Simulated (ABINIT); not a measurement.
Planning a run of ABINIT 10.8.3 on ZrSe2 (P-3m1). The input:

```
acell 3*1.0 Angstrom
rprim 
  3.765999999623 0.000000000087 0.000000000000
  -1.882999999887 3.261451670282 0.000000000000
  0.000000000000 0.000000000000 6.150000000000
ntypat 2
znucl 40 34
natom 3
typat 1 2 2
xred 
  -0.000000000000 -0.000000000000 0.000000000000
  0.666666666667 0.333333333333 0.741954167904
  0.333333333333 0.666666666667 0.258045832096
pp_dirpath "pseudos"
pseudos "Zr.upf, Se.upf"
ecut 48
ngkpt 3 3 2
nshiftk 1
shiftk 0 0 0
kptopt 1
chksymbreak 0
istwfk *1
occopt 1
irdwfk 1
optdriver 3
nband 227
ecuteps 6
inclvkb 2
awtr 1
symchi 1
irdqps 1
gwcalctyp 10
nqptdm 5
qptdm 
  0.3333333333 0.0000000000 0.0000000000
  0.3333333333 0.3333333333 0.0000000000
  0.0000000000 0.0000000000 0.5000000000
  0.3333333333 0.0000000000 0.5000000000
  0.3333333333 0.3333333333 0.5000000000
indata_prefix "in"
outdata_prefix "out"
tmpdata_prefix "tmp"
```

```sh
OMP_NUM_THREADS=1 mpirun -n 8 abinit run.abi > log; mrgscr < mrgscr.stdin
```

Question: How long will it take on 8 MPI ranks of Arm Neoverse N1, shared host, and how much memory?

It took 1.7 min; on shared hardware allow 52 s to 3.4 min. Peak host memory was 2.2 GiB.

[Paths, hosts, dates, memory and timing lines, banners, echoed tables and standing remarks are left out of the program output.]

[Logs are printed without paths, hosts, clocks, repeated set-up lines and the standing remarks that a program may print on its own settings, such as how far it seeks lower states.]

[Runs of the session that timed out or met a known fault of the program may be left out.]

[Hosts, paths, dates, database ids (printed as entryN), source tags and the programs' standing remarks are cut or masked in the printed files.]

[G0W0 gaps are taken among the corrected bands and points alone; a level outside them can change the order at an edge.]

[Where the unnamed code stands beside ABINIT at settings called matched, ABINIT's density can come from a denser mesh and the files from another edition; pairs whose starting gaps differed by over 0.03 eV were left out, so agreement reads better than it is.]
